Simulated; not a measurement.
# Quasiparticle gap of Al2O3 (Corundum)

Aim: the quasiparticle gap of Al2O3 (Corundum), starting from PBE.

Method: PBE, then G0W0 on it, plane waves, PAW.

**Experimental background.**

- Gap 8.7 eV: optical band gap of host from absorption; optical absorption, quoted from earlier work; bulk crystal (high-purity reference sample) (quoted in “Multi-petahertz electron interference in Cr:Al2O3 solid-state material”, 2018, pmc:5906618).

Report form: the programs' logs are mostly left out.

### Step 1. Starting point

It takes space group R-3c (No. 167, trigonal). The conventional cell has a = 4.760 Å, b = 4.760 Å, c = 12.996 Å, α = 90.00°, β = 90.00°, γ = 120.00°. Al has 6 O at 1.85 to 1.97 Å nearest. Nearest to O lie 4 Al at 1.85 to 1.97 Å. Farther neighbours and most contacts between anions are not listed.

The cell and positions come from the Crystallography Open Database and are kept as given unless a step says otherwise.

### Step 2. Bands along the symmetry lines

The cheap functional maps the bands first; the places of the edges decide which points the dearer methods must see.

This step: DFT, PBE, plane waves, PAW; PAW set soft_1.

File input.yaml:

```yaml
crystal:
  lattice:
    - [2.38025, 1.3742379782, 4.3318666667]
    - [-2.38025, 1.3742379782, 4.3318666667]
    - [0.0, -2.7484759565, 4.3318666667]
  atoms:
    - { symbol: Al, position: [0.35216, 0.35216, 0.35216] }
    - { symbol: Al, position: [0.14784, 0.14784, 0.14784] }
    - { symbol: Al, position: [0.64784, 0.64784, 0.64784] }
    - { symbol: Al, position: [0.85216, 0.85216, 0.85216] }
    - { symbol: O, position: [0.55668, 0.94332, 0.25] }
    - { symbol: O, position: [0.25, 0.55668, 0.94332] }
    - { symbol: O, position: [0.94332, 0.25, 0.55668] }
    - { symbol: O, position: [0.44332, 0.05668, 0.75] }
    - { symbol: O, position: [0.75, 0.44332, 0.05668] }
    - { symbol: O, position: [0.05668, 0.75, 0.44332] }
kpoints:
  mp_grid: { grid: [6, 6, 6] }
  band_path:
    path:
      - [[0.0, 0.0, 0.0], [0.5, 0.5, 0.5], [0.76623952, 0.23376048, 0.5]]
      - [[0.5, -0.23376048, 0.23376048], [0.5, 0.0, 0.0], [0.0, 0.0, 0.0], [0.36688024, -0.36688024, 0.0]]
      - [[0.63311976, 0.0, 0.36688024], [0.5, 0.0, 0.5], [0.0, 0.0, 0.0]]
    npoints: 10
hamiltonian:
  xc: pbe
  pseudopotentials: { kind: paw, paw: { folder: soft_1 } }
scf:
  occupations: { method: fermi_dirac, width: 0.02 }
  n_extra_bands: 7
output:
  eigenvalues: true
  write_density: true
  write_potential: true
  elf: true
  volumetric_format: npy
```

Run with:

```bash
$ dft run input.yaml --threads 4 --pin off --max-ram 138240MiB --backend cuda --events-out ev --progress --plain --runs-dir out --devices 1 --max-vram 26GiB
```

Run time: 5 s. Hardware: 1 × NVIDIA H100 80GB HBM3 (shared by 3 runs) with 4 threads of AMD EPYC 7R13 (Zen 3), shared host; peak memory 0.91 GiB; 3.3 s of CPU time.

Numbers from this step:

```yaml
filled_bands: 24
gap: 6.219 eV
valence_top_at: Γ
conduction_bottom_at: Γ
least_direct_gap: 6.219 eV
```

The gap is direct, at Γ.

The electronic bands at the labelled points (eV, zero at the top of the highest nominally filled band):

| point | band 21 | band 22 | band 23 | band 24 | band 25 | band 26 | band 27 | band 28 |
| --- | --- | --- | --- | --- | --- | --- | --- | --- |
| Γ | -0.50 | -0.04 | -0.04 | 0.00 | 6.22 | 9.17 | 10.76 | 11.55 |
| halfway | -0.51 | -0.51 | -0.11 | -0.11 | 7.20 | 9.22 | 10.61 | 11.67 |
| T | -0.38 | -0.38 | -0.38 | -0.38 | 8.68 | 8.68 | 11.11 | 11.11 |
| halfway | -0.85 | -0.85 | -0.54 | -0.54 | 9.38 | 9.38 | 10.82 | 10.82 |
| H2 | -0.85 | -0.85 | -0.51 | -0.51 | 9.72 | 9.72 | 10.14 | 10.14 |
| jump to H0 | -0.85 | -0.85 | -0.51 | -0.51 | 9.72 | 9.72 | 10.14 | 10.14 |
| halfway | -0.84 | -0.84 | -0.32 | -0.32 | 9.38 | 9.38 | 9.86 | 9.86 |
| L | -0.91 | -0.91 | -0.27 | -0.27 | 9.47 | 9.47 | 9.66 | 9.66 |
| halfway | -0.76 | -0.45 | -0.15 | -0.11 | 7.47 | 10.07 | 10.16 | 10.80 |
| Γ | -0.50 | -0.04 | -0.04 | 0.00 | 6.22 | 9.17 | 10.76 | 11.55 |
| halfway | -0.85 | -0.53 | -0.17 | -0.09 | 7.89 | 9.79 | 10.35 | 10.49 |
| S0 | -0.89 | -0.84 | -0.56 | -0.29 | 9.52 | 9.55 | 9.76 | 10.23 |
| jump to S2 | -0.89 | -0.84 | -0.56 | -0.29 | 9.52 | 9.55 | 9.76 | 10.23 |
| halfway | -0.96 | -0.84 | -0.74 | -0.27 | 9.61 | 9.80 | 9.81 | 10.25 |
| F | -1.03 | -0.92 | -0.74 | -0.26 | 9.65 | 9.74 | 9.94 | 10.42 |
| halfway | -0.97 | -0.59 | -0.26 | -0.17 | 7.74 | 10.14 | 10.18 | 10.76 |
| Γ | -0.50 | -0.04 | -0.04 | 0.00 | 6.22 | 9.17 | 10.76 | 11.55 |

Electrostatic potential energy in the ac plane of the conventional cell at fractional y = 0.000, with atoms of Al and O within 0.2 Å of it. With pseudopotentials it is smooth inside the atoms' cores, unlike the true potential.

Values in eV, 24 rows by 14 columns, each cell a mean:
```
 12  13  13  10   1  -1   6   9  10  11  13  13  13  12
  3   5   8 -12 -28 -29 -18   8  12  12  12  11   7   4
  2  -3  -1  -9 -23 -24 -10  11  12  12  10   4  -4   0
 14   4  -5   5   7   8  11  12  12  11   9   0  -3  12
 -2  -4   1   9  11  12  11  11   7   0   0   2  -3  -3
  4   6  10  12  12  12  11   8 -17 -29 -28 -14   6   5
  0   3   8  11  12  12  11   9 -10 -24 -23  -9   4   1
  4  -3  -2   8  11  11  11  11  11   8   7   2  -4   2
 13   4  -4   3   0   0   8  12  12  12   9   0  -3  11
 -2  -3   1 -14 -28 -29 -17   9  12  12  11   6  -2  -3
  7   9  10  -5 -23 -25 -11   9  11  12  12  12  10   8
 13  13  13  13   9   7   8   9  10  11  13  13  13  13
 12  13  13  13  12  11   9   8   1  -1   6  12  13  12
  3   5   9  12  12  12  11  -4 -26 -30 -22   2   7   4
  2  -3  -1   8  11  12  12   2 -20 -25 -17  -1  -4   0
 14   4  -5   6  11  12  12  11   9   7   7   0  -3  12
 -2  -4   1   1  -2   3  10  11  11  12  10   5  -3  -3
  4   6  -2 -25 -30 -26  -2  11  12  12  12  11   8   5
  0   3   0 -19 -25 -19   3  11  12  12  12  10   6   1
  4  -3  -2   6   7   9  11  11  11  11  10   3  -5   2
 13   4  -5   6  11  12  12  11   3  -1   2   0  -3  11
 -2  -3   3   9  12  12  12  -3 -26 -30 -23  -2  -1  -3
  7   9  11  12  12  11  10   0 -21 -25 -15   6  10   8
 13  13  13  13  12  10   9   9   7   7  11  13  13  13
```
Columns run along a (4.8 Å; values clipped at the 3rd and 97th percentile), rows up along c (13.0 Å), edges of the conventional cell, whose origin can differ from the input's. Atoms in or near the plane, at fractional coordinates: Al at (0.00, 0.35), Al at (0.00, 0.15), Al at (0.00, 0.65), Al at (0.00, 0.85), O at (0.31, 0.25), O at (0.33, 0.92), O at (0.36, 0.58), O at (0.69, 0.75), O at (0.67, 0.08), O at (0.64, 0.42).

Valence density in the ac plane of the conventional cell at fractional y = 0.000, with atoms of Al and O within 0.2 Å of it. It is the smooth field of the valence electrons, not physical close to the nuclei.

Values in e/Å³, 24 rows by 14 columns, each cell a mean:
```
0.1 0.1 0.2 0.5 1.1 1.3 0.7 0.3 0.2 0.1 0.1 0.1 0.1 0.1
0.1 0.2 0.6 2.2 5.4 5.9 2.6 0.6 0.2 0.1 0.1 0.1 0.1 0.1
0.1 0.2 0.6 1.8 4.0 4.4 2.0 0.5 0.2 0.1 0.1 0.1 0.1 0.1
0.0 0.1 0.2 0.4 0.6 0.6 0.4 0.2 0.1 0.2 0.2 0.2 0.1 0.1
0.1 0.2 0.2 0.1 0.1 0.1 0.1 0.3 0.7 1.3 1.3 0.7 0.3 0.2
0.2 0.2 0.2 0.2 0.1 0.1 0.2 0.7 2.7 6.1 5.8 2.4 0.7 0.3
0.2 0.2 0.2 0.1 0.1 0.1 0.2 0.6 2.0 4.5 4.3 1.9 0.6 0.2
0.1 0.1 0.2 0.2 0.2 0.2 0.1 0.2 0.4 0.6 0.7 0.5 0.3 0.1
0.1 0.1 0.3 0.7 1.2 1.2 0.7 0.3 0.1 0.1 0.1 0.2 0.1 0.1
0.1 0.2 0.7 2.3 5.4 5.9 2.6 0.6 0.2 0.1 0.1 0.1 0.2 0.1
0.1 0.2 0.5 1.6 4.0 4.4 2.0 0.5 0.2 0.1 0.1 0.1 0.1 0.1
0.0 0.1 0.1 0.3 0.6 0.6 0.4 0.3 0.2 0.2 0.1 0.1 0.1 0.0
0.1 0.1 0.1 0.1 0.1 0.1 0.2 0.5 1.0 1.3 0.8 0.3 0.1 0.1
0.1 0.1 0.1 0.1 0.1 0.1 0.3 1.4 4.5 6.3 3.7 1.1 0.3 0.1
0.1 0.1 0.2 0.1 0.1 0.1 0.3 1.1 3.4 4.6 2.8 1.0 0.3 0.1
0.0 0.1 0.2 0.2 0.2 0.1 0.2 0.3 0.5 0.6 0.5 0.3 0.2 0.1
0.1 0.2 0.5 1.0 1.4 1.0 0.4 0.2 0.1 0.1 0.1 0.2 0.2 0.1
0.2 0.4 1.3 4.2 6.6 4.4 1.3 0.3 0.1 0.1 0.1 0.2 0.2 0.2
0.2 0.4 1.1 3.2 4.9 3.2 1.0 0.3 0.1 0.1 0.1 0.2 0.2 0.2
0.1 0.2 0.4 0.6 0.7 0.5 0.3 0.2 0.1 0.2 0.2 0.2 0.1 0.1
0.1 0.1 0.1 0.1 0.1 0.1 0.2 0.4 1.0 1.3 0.9 0.5 0.2 0.1
0.1 0.1 0.2 0.1 0.1 0.1 0.3 1.4 4.5 6.3 3.7 1.2 0.4 0.1
0.1 0.1 0.1 0.1 0.1 0.1 0.3 1.1 3.4 4.6 2.7 0.8 0.3 0.1
0.0 0.0 0.1 0.1 0.1 0.2 0.2 0.3 0.6 0.6 0.4 0.2 0.1 0.0
```
Columns run along a (4.8 Å), rows up along c (13.0 Å), edges of the conventional cell, whose origin can differ from the input's. Atoms in or near the plane, at fractional coordinates: Al at (0.00, 0.35), Al at (0.00, 0.15), Al at (0.00, 0.65), Al at (0.00, 0.85), O at (0.31, 0.25), O at (0.33, 0.92), O at (0.36, 0.58), O at (0.69, 0.75), O at (0.67, 0.08), O at (0.64, 0.42).

### Step 3. G0W0 on the 4×4×4 mesh

Now the one-shot GW correction: screening in the RPA, then the self-energy of the levels asked for. This step takes hard PAW files.

This step: G0W0 on PBE, plane waves, PAW.

File input.yaml:

```yaml
crystal:
  lattice:
    - [2.38025, 1.3742379782, 4.3318666667]
    - [-2.38025, 1.3742379782, 4.3318666667]
    - [0.0, -2.7484759565, 4.3318666667]
  atoms:
    - { symbol: Al, position: [0.35216, 0.35216, 0.35216] }
    - { symbol: Al, position: [0.14784, 0.14784, 0.14784] }
    - { symbol: Al, position: [0.64784, 0.64784, 0.64784] }
    - { symbol: Al, position: [0.85216, 0.85216, 0.85216] }
    - { symbol: O, position: [0.55668, 0.94332, 0.25] }
    - { symbol: O, position: [0.25, 0.55668, 0.94332] }
    - { symbol: O, position: [0.94332, 0.25, 0.55668] }
    - { symbol: O, position: [0.44332, 0.05668, 0.75] }
    - { symbol: O, position: [0.75, 0.44332, 0.05668] }
    - { symbol: O, position: [0.05668, 0.75, 0.44332] }
kpoints:
  mp_grid: { grid: [4, 4, 4] }
hamiltonian:
  xc: pbe
  pseudopotentials: { kind: paw, source: dft }
scf:
  occupations: { method: fixed }
gw:
  n_empty_bands: 1430
  ecut_chi: 380
  qp_bands: [v3, c3]
  qp_kpoints: band_edges
  screening: { model: contour_deformation }
```

Wall time 1.9 min (1 × NVIDIA H100 80GB HBM3 (shared by 3 runs) with 4 threads); peak memory 7.2 GiB; 3.9 min of CPU time.

Numbers from this step:

| Quantity | Value |
| --- | --- |
| bands summed | 1470 |
| RPA ε∞ on this mesh (eigenvalues) | 3.084, 3.116, 3.116 |
| plane waves in the screening matrix | 1417 |
| q-points in the mesh | 64 |
| G0W0 gap on the mesh | 9.079 eV |
| k of the valence top | 0, 0, 0 |
| k of the conduction bottom | 0, 0, 0 |
| starting gap on the mesh | 6.225 eV |
| Z at the valence top | 0.8049 |
| Z at the conduction bottom | 0.8492 |
| least direct G0W0 gap on the computed points | 9.079 eV |

The gap on the mesh goes from 6.22 eV to 9.08 eV, a correction of +2.85 eV. Between the two edge states, bare exchange in place of the xc potential would open the gap by 10.79 eV, and correlation takes back 7.93 eV.

Limits: finite bands, cutoff and mesh. v1 is the top filled band, c1 the lowest empty one. The levels before and after the correction (eV, zero at the valence-band top of each column):

|  | conduction bottom | valence top |
| --- | --- | --- |
| Kohn-Sham | 6.22 | 0.00 |
| G0W0 | 9.08 | 0.00 |

|  | level | occupation | energy (eV) |
| --- | --- | --- | --- |
| Kohn-Sham | Γ v3-v2 | 2 | -0.046 |
| Kohn-Sham | Γ v1 | 2 | 0.000 |
| Kohn-Sham | Γ c1 | 0 | 6.225 |
| Kohn-Sham | Γ c2 | 0 | 9.149 |
| Kohn-Sham | Γ c3 | 0 | 10.759 |
| G0W0 | Γ v3-v2 | 2 | -0.061 |
| G0W0 | Γ v1 | 2 | 0.000 |
| G0W0 | Γ c1 | 0 | 9.079 |
| G0W0 | Γ c2 | 0 | 12.046 |
| G0W0 | Γ c3 | 0 | 14.022 |

Mean over the mesh in bins of 0.25 1/Å. The static inverse dielectric function, diagonal by length of q+G:

length of q+G (Å⁻¹), static inverse dielectric function, diagonal and a bar from the least value:
```
     0.36      0.343 
     0.74      0.387 ##
     1.26      0.478 ######
     1.76      0.570 ##########
     2.01      0.615 #############
     2.50      0.696 ################
     3.01      0.769 ####################
     3.49      0.821 ######################
     4.01      0.863 ########################
     4.50      0.892 #########################
     5.00      0.917 ##########################
     5.25      0.927 ###########################
     5.75      0.944 ############################
     6.25      0.957 ############################
     6.76      0.967 #############################
     7.25      0.974 #############################
     7.75      0.980 #############################
     8.26      0.985 ##############################
     8.50      0.987 ##############################
     9.00      0.990 ##############################
     9.50      0.992 ##############################
     9.93      0.994 ##############################
```

How the two edges are built up, in eV (the quasiparticle level is the starting level plus Σx plus Σc less Vxc):

| run | edge | start | Σx | Σc | Vxc | Z | QP |
| --- | --- | --- | --- | --- | --- | --- | --- |
| G0W0 | valence top | 9.34 | -26.93 | 3.65 | -21.39 | 0.80 | 7.45 |
| G0W0 | conduction bottom | 15.56 | -11.34 | -4.28 | -16.60 | 0.85 | 16.53 |

### Step 4. Summary of results

| Quantity | Value |
| --- | --- |
| PBE gap | 6.22 eV, direct |
| G0W0 gap on the mesh | 9.08 eV, from k = Γ to k = Γ |
| GW settings | 4×4×4 mesh, 1430 empty bands, screening to 380 eV, hard PAW files |
| known limits | not at the basis limit |

The correction moves the gap on the mesh from 6.22 eV to 9.08 eV (+2.85 eV): the valence edge shifts by −1.89 eV and the conduction edge by +0.97 eV on the run's own scale. Z is 0.80 and 0.85 at the edges, as usual for well-defined quasiparticles. The GW step took 1.9 min, about 22 times the 5 s of the PBE step. The run is at finite bands, cutoff and mesh; with a second rung (896 bands and 270 eV gave 9.03 eV, 1470 bands and 380 eV 9.08 eV), a line in one over the bands estimates the limit at 9.16 eV on this mesh. Against experiment, by G0W0@PBE: the gap of 9.08 eV lies +0.38 eV from the measured 8.7 eV (optical, quoted 2018). An exciton line or allowed optical edge lies below the quasiparticle gap by the binding energy; a forbidden edge can push the onset above it. The step to the limit would move the fundamental gap by +0.08 eV. The calculation has static nuclei and no excitons; a measured gap holds zero-point and thermal motion, which mostly lowers it.

[Paths, hosts, dates, memory and timing lines, banners, echoed tables and standing remarks are left out of the program output.]

[Logs are printed without paths, hosts, clocks, repeated set-up lines and the standing remarks that a program may print on its own settings, such as how far it seeks lower states.]

[Runs of the session that timed out or met a known fault of the program may be left out.]

[Cells called generated may have been cut or substituted from an entry of the Crystallography Open Database or the Materials Project.]

[Hosts, paths, dates, database ids (printed as entryN), source tags and the programs' standing remarks are cut or masked in the printed files.]
